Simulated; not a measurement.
# Optical response of a layer of MoS2

Aim: how much light one layer of MoS2 absorbs, and at which energies.

Method: DFT, PBE, plane-wave PAW, default files, scalar-relativistic, independent-particle optical response without local fields.

### 1. The structure

The cell holds 3 atoms: 1 Mo and 2 S. Its edges and angles: a = 3.169 Å, b = 3.169 Å, c = 30.061 Å, α = 90.0°, β = 90.0°, γ = 120.0°. It derives from MoS2. One layer cut from layered MoS2. Vacuum lies along c. The height across the vacuum is the one that the program set for its solve, not the one typed.

### 2. Relaxation

Spectra hang on bond lengths, so the cell is first brought to its minimum.

This step: DFT, PBE, plane-wave PAW, default files, scalar-relativistic, relaxation.

File input.yaml:

```yaml
crystal:
  lattice:
    - [3.169, 0.0, 0.0]
    - [-1.5845, 2.7444345, 0.0]
    - [0.0, 0.0, 19.130296]
  atoms:
    - { symbol: Mo, position: [0.0, 0.0, 0.5] }
    - { symbol: S, position: [0.66666667, 0.33333333, 0.41818485] }
    - { symbol: S, position: [0.66666667, 0.33333333, 0.58181515] }
  periodic: [true, true, false]
kpoints:
  mp_grid: { grid: [10, 10, 1] }
scf:
  occupations: { method: fermi_dirac, width: 0.05 }
hamiltonian:
  xc: pbe
  pseudopotentials: { kind: paw }
output:
  forces: true
  stress: true
relax:
  f_tol: 0.02
  max_steps: 50
  cell: {}
```

Started as:

```sh
$ dft run input.yaml --threads 4 --pin off --max-ram 8192MiB --backend cpu --events-out ev --progress --plain --runs-dir out
```

Numbers of over 12 decimals in the logs are rounded to 6 here.

Output:

```text
Warning: crystal.periodic: the lattice vector that does not repeat stood 0.000° off the slab's normal, 19.130 Å along it as the deck builds it. The run solves the slab on a vector along the normal, 30.061 Å long, with every atom where it was (on the deck's vector they left 16.00 Å outside them, and the widest stretch free of ions among them is 1.57 Å). A fractional position that the run reports is one of the run's ce [...]
crystal.periodic: the lattice vector that does not repeat stood 0.000° off the slab's normal, 19.130 Å along it as the deck builds it. The run solves the slab on a vector along the normal, 30.061 Å long, with every atom where it was (on the deck's vector they left 16.00 Å outside them, and the widest stretch free of ions among them is 1.57 Å). A fractional position that the run reports is one of the run's cell, which [...]
Engine: dft, aarch64-unknown-linux-gnu
Pseudopotentials: kind: paw
Pseudopotential: Mo, paw, valence charge 14, recommended cutoff 420 eV (normal), Mo.paw
Pseudopotential: S, paw, valence charge 6, recommended cutoff 420 eV (normal), S.paw
Functional definition: PBE
  parameter kappa = 0.804
  parameter beta = 0.066725
  exchange = pbe_x(kappa = kappa, mu = beta*pi^2/3)
  correlation = pbe_c(beta = beta)
Crystal: 3 atoms, lattice volume = 261.440 Å³
Basis set: ecut = 420 eV, 5093 PW (Γ), exchange–correlation on 48×48×432 points (8 copies of the dense FFT grid, shifted against one another)
Bands: 17, of which v1, the nominal top of the filled ones, is band 13 counted from 1 (12 counted from 0)
Symmetry: 12 space group operations
Space group: P-6m2 (ITA 187), of the structure as read, at distance tolerance 6.4e-5 Å
k-points: 14 of 100 (time reversal used)
Non-local potential: Mo, projectors of the file, l = 0: 3, l = 1: 2, l = 2: 2, l = 3: 1
Non-local potential: S, projectors of the file, l = 0: 2, l = 1: 2, l = 2: 2
PAW form: soft (Blöchl's): semilocal exchange-correlation on the pseudo side does not see the compensation charge
PAW one-centre angular grid: Mo, 590 points (default); XC on 64 Gauss nodes
PAW one-centre angular grid: S, 110 points (default); XC on 64 Gauss nodes
Initial density: superposition of atomic densities (neutral atoms: chi_scale 0, normalization atom), corrected by the library's trained network
Initial wavefunctions: pseudopotential atomic-orbital guess
Functional: x = pbe(κ = 0.804, μ = 0.219515), c = pbe(β = 0.066725)
SCF iter   1: F=—  HF=-6762.804506 eV  |F-HF|=—  |Δ(HF+E_count)|=         —  Δρ=2.47e-3  dr2=5.30e-3  ethr=1.77e-3  ⟨swp⟩=14.6  Hψ=2374  notcnv=0
preconditioner: auto → none  [insulator: Δε(μ)=1.883 eV  Ē_g=8.063 eV  σ=0.050 eV  W_gap=1.00  n_scr=16 (ndim 8)  ℏωp=9.7 eV  f_vac=0.766  D(μ)=0.00/eV (n_scr^D=0)  ε∞_Penn≈2.5]
SCF iter   2: F=—  HF=-6762.811899 eV  |F-HF|=—  |Δ(HF+E_count)|=   7.39e-3  Δρ=1.61e-3  dr2=8.95e-3  ethr=2.04e-5  ⟨swp⟩=3.7  Hψ=778  notcnv=0
SCF iter   3: F=—  HF=-6762.813481 eV  |F-HF|=—  |Δ(HF+E_count)|=   1.58e-3  Δρ=1.36e-3  dr2=9.38e-3  ethr=2.04e-5  ⟨swp⟩=2.9  Hψ=506  notcnv=0
SCF iter   4: F=—  HF=-6762.813082 eV  |F-HF|=—  |Δ(HF+E_count)|=   3.98e-4  Δρ=6.28e-4  dr2=3.14e-4  ethr=2.04e-5  ⟨swp⟩=2.7  Hψ=370  notcnv=0
SCF iter   5: F=—  HF=-6762.813713 eV  |F-HF|=—  |Δ(HF+E_count)|=   6.31e-4  Δρ=5.44e-5  dr2=2.87e-6  ethr=1.21e-6  ⟨swp⟩=3.5  Hψ=527  notcnv=0
SCF iter   6: F=—  HF=-6762.813710 eV  |F-HF|=—  |Δ(HF+E_count)|=   2.76e-6  Δρ=1.67e-5  dr2=2.88e-7  ethr=1.10e-8  ⟨swp⟩=3.9  Hψ=590  notcnv=0
SCF iter   7: F=-6762.813711 eV  HF=-6762.813711 eV  |F-HF|=5.18e-8  |Δ(HF+E_count)|=   4.41e-7  Δρ=3.30e-6  dr2=2.51e-8  ethr=3.85e-10  ⟨swp⟩=7.8  Hψ=1262  notcnv=0
SCF 1 converged in 7 iterations: F = -6762.813711 eV  dr2 = 2.51e-8
  greatest PAW one-centre occupation: 0.998 electrons in one spin orbital (limit 2), on the Mo atom at site 0 (counted from 0), in its partial waves of l = 0
relax step   1: F+E_penalty+E_count = -6762.81371098 eV  Δ(F+E_penalty+E_count) = +0.000e0 eV  max|allowed force component| = 5.157e-2 eV/Å  Δτ_max = 0.0000 Å  P = +0.925 N/m  Ω = 261.440 Å³  fix = [c, alpha, beta]  reactions: c +0.000 N/m  (7 SCF iters, dr2 threshold 1.00e-7 eV, accepted)
Crystal: 3 atoms, lattice volume = 264.799 Å³
Basis set: ecut = 420 eV, 5249 PW (Γ), exchange–correlation on 48×48×432 points (8 copies of the dense FFT grid, shifted against one another)
Initial density: handed on by an earlier stage of this run
Initial wavefunctions: those handed on with the density
iter 1 solved again at ethr=4.92e-6 eV; its pass at ethr=3.10e-3 eV (dr2=1.28e-3 eV) is discarded
SCF iter   1: F=—  HF=-6762.815909 eV  |F-HF|=—  |Δ(HF+E_count)|=         —  Δρ=4.19e-4  dr2=1.05e-3  ethr=4.92e-6  ⟨swp⟩=4.3  Hψ=2412  notcnv=0
preconditioner: auto → none  [insulator: Δε(μ)=1.755 eV  Ē_g=8.018 eV  σ=0.050 eV  W_gap=1.00  n_scr=16 (ndim 8)  ℏωp=9.7 eV  f_vac=0.767  D(μ)=0.00/eV (n_scr^D=0)  ε∞_Penn≈2.5]
SCF iter   2: F=—  HF=-6762.815939 eV  |F-HF|=—  |Δ(HF+E_count)|=   2.98e-5  Δρ=4.66e-4  dr2=1.99e-3  ethr=4.04e-6  ⟨swp⟩=3.0  Hψ=424  notcnv=0
SCF iter   3: F=—  HF=-6762.815712 eV  |F-HF|=—  |Δ(HF+E_count)|=   2.27e-4  Δρ=2.30e-4  dr2=3.14e-4  ethr=4.04e-6  ⟨swp⟩=2.6  Hψ=370  notcnv=0
SCF iter   4: F=—  HF=-6762.815669 eV  |F-HF|=—  |Δ(HF+E_count)|=   4.34e-5  Δρ=1.05e-4  dr2=2.63e-5  ethr=1.21e-6  ⟨swp⟩=2.1  Hψ=327  notcnv=0
SCF iter   5: F=—  HF=-6762.815660 eV  |F-HF|=—  |Δ(HF+E_count)|=   8.96e-6  Δρ=2.20e-5  dr2=2.41e-6  ethr=1.01e-7  ⟨swp⟩=3.1  Hψ=480  notcnv=0
SCF iter   6: F=—  HF=-6762.815660 eV  |F-HF|=—  |Δ(HF+E_count)|=   2.51e-8  Δρ=1.19e-5  dr2=4.86e-7  ethr=9.28e-9  ⟨swp⟩=2.3  Hψ=392  notcnv=0
SCF iter   7: F=-6762.815660 eV  HF=-6762.815660 eV  |F-HF|=1.84e-8  |Δ(HF+E_count)|=   3.63e-8  Δρ=4.67e-6  dr2=3.00e-8  ethr=1.15e-9  ⟨swp⟩=6.6  Hψ=1100  notcnv=0
SCF 2 converged in 7 iterations: F = -6762.815660 eV  dr2 = 3.00e-8
relax step   2: F+E_penalty+E_count = -6762.81565972 eV  Δ(F+E_penalty+E_count) = -1.949e-3 eV  max|allowed force component| = 4.955e-2 eV/Å  Δτ_max = 0.0067 Å  P = -0.142 N/m  Ω = 264.799 Å³  energy of the carried Pulay correction = -7.556e-5 eV  fix = [c, alpha, beta]  reactions: c +0.000 N/m  (7 SCF iters, dr2 threshold 3.00e-7 eV, accepted)
Crystal: 3 atoms, lattice volume = 264.040 Å³
Basis set: ecut = 420 eV, 5237 PW (Γ), exchange–correlation on 48×48×432 points (8 copies of the dense FFT grid, shifted against one another)
iter 1 solved again at ethr=4.52e-7 eV; its pass at ethr=3.10e-3 eV (dr2=1.17e-4 eV) is discarded
SCF iter   1: F=—  HF=-6762.815986 eV  |F-HF|=—  |Δ(HF+E_count)|=         —  Δρ=2.08e-4  dr2=1.08e-4  ethr=4.52e-7  ⟨swp⟩=4.4  Hψ=2294  notcnv=0
preconditioner: auto → none  [insulator: Δε(μ)=1.801 eV  Ē_g=8.016 eV  σ=0.050 eV  W_gap=1.00  n_scr=16 (ndim 8)  ℏωp=9.7 eV  f_vac=0.767  D(μ)=0.00/eV (n_scr^D=0)  ε∞_Penn≈2.5]
SCF iter   2: F=—  HF=-6762.815971 eV  |F-HF|=—  |Δ(HF+E_count)|=   1.54e-5  Δρ=1.27e-4  dr2=7.78e-5  ethr=4.17e-7  ⟨swp⟩=3.1  Hψ=482  notcnv=0
SCF iter   3: F=—  HF=-6762.815974 eV  |F-HF|=—  |Δ(HF+E_count)|=   3.20e-6  Δρ=1.24e-4  dr2=1.10e-4  ethr=2.99e-7  ⟨swp⟩=3.2  Hψ=469  notcnv=0
SCF iter   4: F=—  HF=-6762.815959 eV  |F-HF|=—  |Δ(HF+E_count)|=   1.49e-5  Δρ=3.43e-5  dr2=1.58e-6  ethr=2.99e-7  ⟨swp⟩=2.6  Hψ=309  notcnv=0
SCF iter   5: F=—  HF=-6762.815959 eV  |F-HF|=—  |Δ(HF+E_count)|=   3.93e-7  Δρ=8.31e-6  dr2=2.65e-7  ethr=6.09e-9  ⟨swp⟩=3.6  Hψ=524  notcnv=0
SCF iter   6: F=-6762.815959 eV  HF=-6762.815959 eV  |F-HF|=7.29e-8  |Δ(HF+E_count)|=   1.71e-8  Δρ=3.59e-6  dr2=8.16e-8  ethr=5.90e-10  ⟨swp⟩=7.0  Hψ=1158  notcnv=0
SCF 3 converged in 6 iterations: F = -6762.815959 eV  dr2 = 8.16e-8
relax step   3: F+E_penalty+E_count = -6762.81595919 eV  Δ(F+E_penalty+E_count) = -2.995e-4 eV  max|allowed force component| = 2.629e-2 eV/Å  Δτ_max = 0.0056 Å  P = -0.052 N/m  Ω = 264.040 Å³  energy of the carried Pulay correction = -5.857e-5 eV  fix = [c, alpha, beta]  reactions: c +0.000 N/m  (6 SCF iters, dr2 threshold 1.53e-7 eV, accepted)
[...]
relax step   4: F+E_penalty+E_count = -6762.81599684 eV  Δ(F+E_penalty+E_count) = -3.764e-5 eV  max|allowed force component| = 2.612e-4 eV/Å  Δτ_max = 0.0014 Å  P = -0.002 N/m  Ω = 264.038 Å³  energy of the carried Pulay correction = -5.853e-5 eV  fix = [c, alpha, beta]  reactions: c +0.000 N/m  (5 SCF iters, dr2 threshold 4.32e-8 eV, accepted)
Initial wavefunctions: pseudopotential atomic-orbital guess (no wavefunctions were taken with the density)
iter 1 solved again at ethr=1.32e-7 eV; its pass at ethr=3.10e-3 eV (dr2=3.43e-5 eV) is discarded
SCF iter   1: F=—  HF=-6762.815824 eV  |F-HF|=—  |Δ(HF+E_count)|=         —  Δρ=2.40e-5  dr2=4.48e-8  ethr=1.32e-7  ⟨swp⟩=6.5  Hψ=3632  notcnv=0
preconditioner: auto → none  [insulator: Δε(μ)=1.794 eV  Ē_g=8.020 eV  σ=0.050 eV  W_gap=1.00  n_scr=16 (ndim 8)  ℏωp=9.7 eV  f_vac=0.767  D(μ)=0.00/eV (n_scr^D=0)  ε∞_Penn≈2.5]
SCF iter   2: F=—  HF=-6762.815962 eV  |F-HF|=—  |Δ(HF+E_count)|=   1.38e-4  Δρ=1.20e-5  dr2=2.17e-8  ethr=1.72e-10  ⟨swp⟩=4.7  Hψ=759  notcnv=0
SCF iter   3: F=—  HF=-6762.816033 eV  |F-HF|=—  |Δ(HF+E_count)|=   7.09e-5  Δρ=5.50e-6  dr2=1.16e-7  ethr=8.36e-11  ⟨swp⟩=4.1  Hψ=540  notcnv=0  recentre
SCF iter   4: F=—  HF=-6762.816054 eV  |F-HF|=—  |Δ(HF+E_count)|=   2.12e-5  Δρ=7.23e-7  dr2=5.22e-10  ethr=8.36e-11  ⟨swp⟩=3.6  Hψ=505  notcnv=0
SCF iter   5: F=—  HF=-6762.816055 eV  |F-HF|=—  |Δ(HF+E_count)|=   1.20e-6  Δρ=2.91e-7  dr2=8.33e-11  ethr=2.01e-12  ⟨swp⟩=3.7  Hψ=539  notcnv=0
SCF iter   6: F=—  HF=-6762.816056 eV  |F-HF|=—  |Δ(HF+E_count)|=   4.05e-7  Δρ=5.04e-8  dr2=2.25e-11  ethr=1.00e-12  ⟨swp⟩=11.2  Hψ=1705  notcnv=0
SCF iter   7: F=-6762.816056 eV  HF=-6762.816056 eV  |F-HF|=9.22e-10  |Δ(HF+E_count)|=   7.46e-9  Δρ=1.74e-8  dr2=2.85e-12  ethr=1.00e-12  ⟨swp⟩=8.6  Hψ=1339  notcnv=0
SCF 5 converged in 7 iterations: F = -6762.816056 eV  dr2 = 2.85e-12
relax step   5: F+E_penalty+E_count = -6762.81605587 eV  Δ(F+E_penalty+E_count) = -5.903e-5 eV  max|allowed force component| = 3.055e-4 eV/Å  Δτ_max = 0.0000 Å  P = -0.002 N/m  Ω = 264.038 Å³  fix = [c, alpha, beta]  reactions: c +0.000 N/m  stress off target by 1.99e-3 N/m on what of the cell is left free  SCF on the basis re-selected at this cell (its energy is not comparable with the rows above)  (7 SCF iters)
basis re-selected at this cell: Δ(F+E_penalty+E_count) = -5.903e-5 eV, ΔP = -0.000 N/m vs the last step (what re-selecting the basis moved, of the pressure what is left beyond the Pulay correction that the steps carried, after the strain that the cell walked since its last selection, with what the two solves' SCF thresholds leave and, on support functions, any second-order correction that the steps lacked; it is no m [...]
SCF converged after 7 iterations
Free energy (F): -6762.816056 eV
Harris-Foulkes:  -6762.816056 eV  (|F-HF|=9.22e-10)
Internal energy: -6762.816056 eV  (E = F + TS)
E sigma→0 (E₀):  -6762.816056 eV
Fermi energy:    -5.065393 eV
--- Per-component energies (eV) ---
  E_band       = -576.060580
  E_kinetic    = 654.894825
  E_local      = -44180.659872  (includes V_loc(G=0)·N_el)
  E_nonlocal   = 199.061510
  E_hartree    = 21654.127314
  E_xc         = -378.034686
  E_vxc        = -404.343594  (∫ρ·V_xc dr)
  E_paw        = -4401.470707  (= ΣΔE_a)
  E_vpaw       = -153.267970  (= ΣTr[D̂ρ^β])
  E_aug_tail   = 0.000042  (compensation charges beyond the density's cutoff)
  E_ewald      = 19689.265517
  E_smearing   = -0.000000  (= −TS)
  E_closure    = -0.000000  (closes the sum)
  Σ components = -6762.816056   (vs F -6762.816056, Δ=0.00e0)
--- Forces (eV/Å), atoms counted from 1 ---
  atom   1  Mo     0.00000000    -0.00000000     0.00000000
  atom   2  S     -0.00000000    -0.00000000     0.00030546
  atom   3  S      0.00000000    -0.00000000    -0.00030546
  max |Σ_I F_I| component: 8.33e-17 eV/Å
--- 2D stress c σ (N/m, compression-positive) ---
       -0.001986      -0.000000      -0.000000
       -0.000000      -0.001986       0.000000
        0.000000       0.000000       0.000000
  P = ½ c Tr σ = -0.0020 N/m
--- Relaxed structure (4 steps of the walk, 4 accepted, 1 SCFs on fresh bases) ---
  F+E_penalty+E_count = -6762.81605587 eV   max|allowed force component| = 3.055e-4 eV/Å   (the final SCF, on the basis selected at the relaxed cell)
  cell:  # Å, volume = 264.0378 Å³
    - [3.184703, 0.0, 0.0]
    - [-1.592352, 2.758034, 0.0]
    - [0.0, 0.0, 30.060592]
  atoms:
    - { symbol: Mo, position: [-2.4671622953265834e-17, -4.934324549294137e-17, 0.318196] }
    - { symbol: S, position: [0.666667, 0.333333, 0.266211] }
    - { symbol: S, position: [0.666667, 0.333333, 0.370180] }
```

The job ended after 6.2 s (4 threads of Arm Neoverse V2, shared host; peak memory 0.49 GiB; 23 s of CPU time).

With the open boundary the program solves in a cell lengthened to 30.1 Å along the normal; volumes below are of that cell.

The steps of the relaxation:

```csv
step,energy less that of the first step (eV),largest force component (eV/Å),volume (Å³)
1,0.0000,0.0516,261.44
2,-0.0019,0.0496,264.80
3,-0.0022,0.0263,264.04
4,-0.0023,0.0003,264.04
5*,-0.0023,0.0003,264.04
```

Relaxation steps marked * repeat the geometry before them on a plane-wave basis chosen anew for their cell, so energy and pressure can jump there.

The run keeps the 12 symmetry operations that it works with, so distortions that break them were not tested.

```csv
cell as run,before,after,change
a (Å),3.169,3.185,+0.5 %
b (Å),3.169,3.185,+0.5 %
```

The relaxed structure:

```xyz
3
Lattice="3.1847 0.0000 0.0000 -1.5924 2.7580 0.0000 0.0000 0.0000 30.0606" Properties=species:S:1:pos:R:3
Mo    0.0000    0.0000    9.5651
S     1.5924    0.9193    8.0025
S     1.5924    0.9193   11.1278
```

The relaxation ends with a largest force component of 3.0e-4 eV/Å.

### 3. Ground state and bands

The self-consistent density comes first; it also tells whether there is a gap, which decides the occupations and the need for a Drude term.

This step: DFT, PBE, plane-wave PAW, default files, scalar-relativistic, ground state.

The cell differs from the one that the last finished run ended in (c 30.061 → 18.130 Å).

File input.yaml:

```yaml
crystal:
  lattice:
    - [3.1847031989, 0.0, 0.0]
    - [-1.5923515995, 2.7580338738, 0.0]
    - [0.0, 0.0, 18.13]
  atoms:
    - { symbol: Mo, position: [0.0, 0.0, 0.5] }
    - { symbol: S, position: [0.6666666667, 0.3333333333, 0.4138068127] }
    - { symbol: S, position: [0.6666666667, 0.3333333333, 0.5861931873] }
kpoints:
  mp_grid: { grid: [10, 10, 1] }
  band_path:
    path:
      - [0.0, 0.0, 0.0]
      - [0.5, 0.0, 0.0]
      - [0.33333333, 0.33333333, 0.0]
      - [0.0, 0.0, 0.0]
    npoints: 20
scf:
  occupations: { method: fermi_dirac, width: 0.05 }
  n_extra_bands: 7
hamiltonian:
  xc: pbe
  pseudopotentials: { kind: paw }
output:
  forces: true
  stress: true
  populations: true
  write_bands: true
  write_density: true
  write_potential: true
  elf: true
  volumetric_format: npy
```

Output:

```text
[...]
Crystal: 3 atoms, lattice volume = 159.245 Å³
Basis set: ecut = 420 eV, 3121 PW (Γ), exchange–correlation on 48×48×250 points (8 copies of the dense FFT grid, shifted against one another)
Bands: 20, of which v1, the nominal top of the filled ones, is band 13 counted from 1 (12 counted from 0)
Symmetry: 12 space group operations
[...]
k-points: 14 of 100 (time reversal used)
[...]
SCF iter   1: F=—  HF=-6762.806462 eV  |F-HF|=—  |Δ(HF+E_count)|=         —  Δρ=3.17e-3  dr2=4.74e-3  ethr=1.77e-3  ⟨swp⟩=9.7  Hψ=1940  notcnv=0
[...]
SCF iter   9: F=-6762.816059 eV  HF=-6762.816059 eV  |F-HF|=2.55e-11  |Δ(HF+E_count)|=   1.01e-8  Δρ=2.42e-7  dr2=1.27e-10  ethr=8.06e-11  ⟨swp⟩=10.4  Hψ=1947  notcnv=0
SCF 1 converged in 9 iterations: F = -6762.816059 eV  dr2 = 1.27e-10
[...]
NSCF: frozen V_eff on 61 k-points
SCF converged after 9 iterations
an eigenvalue changed by more than its tolerance at an iteration that met the thresholds in force, so the SCF went on 1 time: the last check found none over its tolerance
Free energy (F): -6762.816059 eV
[...]
Internal energy: -6762.816059 eV  (E = F + TS)
E sigma→0 (E₀):  -6762.816059 eV
Fermi energy:    0.378102 eV
[...]
--- Forces (eV/Å), atoms counted from 1 ---
  atom   1  Mo    -0.00000000    -0.00000000     0.00000000
  atom   2  S     -0.00000000     0.00000000     0.00030683
  atom   3  S     -0.00000000     0.00000000    -0.00030683
  max |Σ_I F_I| component: 3.01e-17 eV/Å
--- Stress (GPa, compression-positive) ---
       -0.001113      -0.000000       0.000000
       -0.000000      -0.001113       0.000000
        0.000000       0.000000      -0.000995
  P = ⅓ Tr σ = -0.0011 GPa (-0.011 kbar)
--- Band table (eV; the first three rows and the last of 14) ---
  k-point 0: bands = [... 9 lower, -2.2623, -2.0016, -2.0016, -0.4970, 2.2565, 2.2565, 2.5043, 2.5043, ... 3 higher]
  k-point 1: bands = [... 9 lower, -2.8811, -2.2289, -1.6140, -0.5769, 2.0887, 2.1348, 2.3430, 2.5060, ... 3 higher]
  k-point 2: bands = [... 9 lower, -2.7208, -2.5433, -1.6433, -0.9446, 1.7037, 2.0054, 2.1589, 3.0230, ... 3 higher]
  k-point 13: bands = [... 9 lower, -3.9543, -3.4553, -2.5219, -0.6328, 1.2967, 2.5950, 2.8869, 4.2798, ... 3 higher]
--- Löwdin populations: 3 sites ---
  site symbol       q [e]
     0     Mo     13.6629
     1      S      6.0673
     2      S      6.0673
  spilling = 0.007791 (of n_electrons = 26.000000)
```

Elapsed: 2.8 s, on 4 threads; peak memory 0.43 GiB.

In the SCF lines HF is the Harris–Foulkes energy and dr2 the Hartree energy of the density residual, in eV; the loop may stop once dr2 is under the threshold and the program's other checks hold. Hψ counts applications of the Hamiltonian.

Numbers from this step:

| Property | Result |
| --- | --- |
| free energy | -6762.8161 eV |
| Fermi energy | 0.3781 eV |
| gap by band count | 1.794 eV |
| electrons | 26 |
| symmetry operations | 12 |
| gap on the path | 1.656 eV |
| least direct gap on the path | 1.675 eV |

There is a gap, 1.66 eV on the path, so no carriers' term is needed.

Electronic bands along the path, in eV, zero at the Fermi level; v1 is the highest filled band, c1 the lowest empty one:

```csv
point,v4,v3,v2,v1,c1,c2,c3,c4
Γ,-2.64,-2.38,-2.38,-0.88,1.88,1.88,2.13,2.13
halfway,-3.35,-2.66,-2.19,-1.59,1.29,1.48,2.02,2.89
M,-4.03,-2.74,-1.85,-1.50,1.36,1.87,2.98,3.42
halfway,-4.00,-3.22,-2.75,-1.20,1.24,2.15,2.62,3.50
K,-4.42,-3.74,-3.02,-0.90,0.78,2.19,2.65,3.97
halfway,-4.04,-2.84,-1.91,-1.66,1.06,1.59,1.79,3.28
Γ,-2.64,-2.38,-2.38,-0.88,1.88,1.88,2.13,2.13
```

Electrostatic potential energy in the ca plane at fractional y = 0.333, with atoms of S within 0.2 Å of it. With pseudopotentials it is smooth inside the atoms' cores, unlike the true potential.

Ten even steps from '0' (-34 eV) to '9' (5 eV), each cell a mean:
```
99999999999999998535777763379999999999999999
99999999999999995000588720028999999999999999
99999999999999994010488710117999999999999999
99999999999999996001688730038999999999999999
99999999999999998646777775579999999999999999
99999999999999999988755688899999999999999999
99999999999999999998743589999999999999999999
99999999999999999888755688899999999999999999
```
Atoms in or near the plane, at fractional coordinates: S at (0.41, 0.67), S at (0.59, 0.67).

ELF in the ca plane at fractional y = 0.333, with atoms of S within 0.2 Å of it. It is the smooth field of the valence electrons, not physical close to the nuclei.

Values, 5 rows by 16 columns, each cell a mean:
```
0.00 0.00 0.00 0.00 0.10 0.67 0.78 0.54 0.43 0.77 0.75 0.17 0.00 0.00 0.00 0.00
0.00 0.00 0.00 0.00 0.20 0.83 0.46 0.53 0.48 0.38 0.88 0.30 0.01 0.00 0.00 0.00
0.00 0.00 0.00 0.00 0.10 0.67 0.77 0.54 0.44 0.75 0.75 0.17 0.00 0.00 0.00 0.00
0.00 0.00 0.00 0.00 0.01 0.15 0.41 0.27 0.26 0.42 0.19 0.02 0.00 0.00 0.00 0.00
0.00 0.00 0.00 0.00 0.01 0.13 0.39 0.27 0.26 0.40 0.17 0.01 0.00 0.00 0.00 0.00
```
Atoms in or near the plane, at fractional coordinates: S at (0.41, 0.67), S at (0.59, 0.67).

(Part 1 of 2 ends here.)

[Logs are printed without paths, hosts, clocks, repeated set-up lines and the standing remarks that a program may print on its own settings, such as how far it seeks lower states.]

[Hosts, paths, dates, database ids (printed as entryN), source tags and the programs' standing remarks are cut or masked in the printed files.]
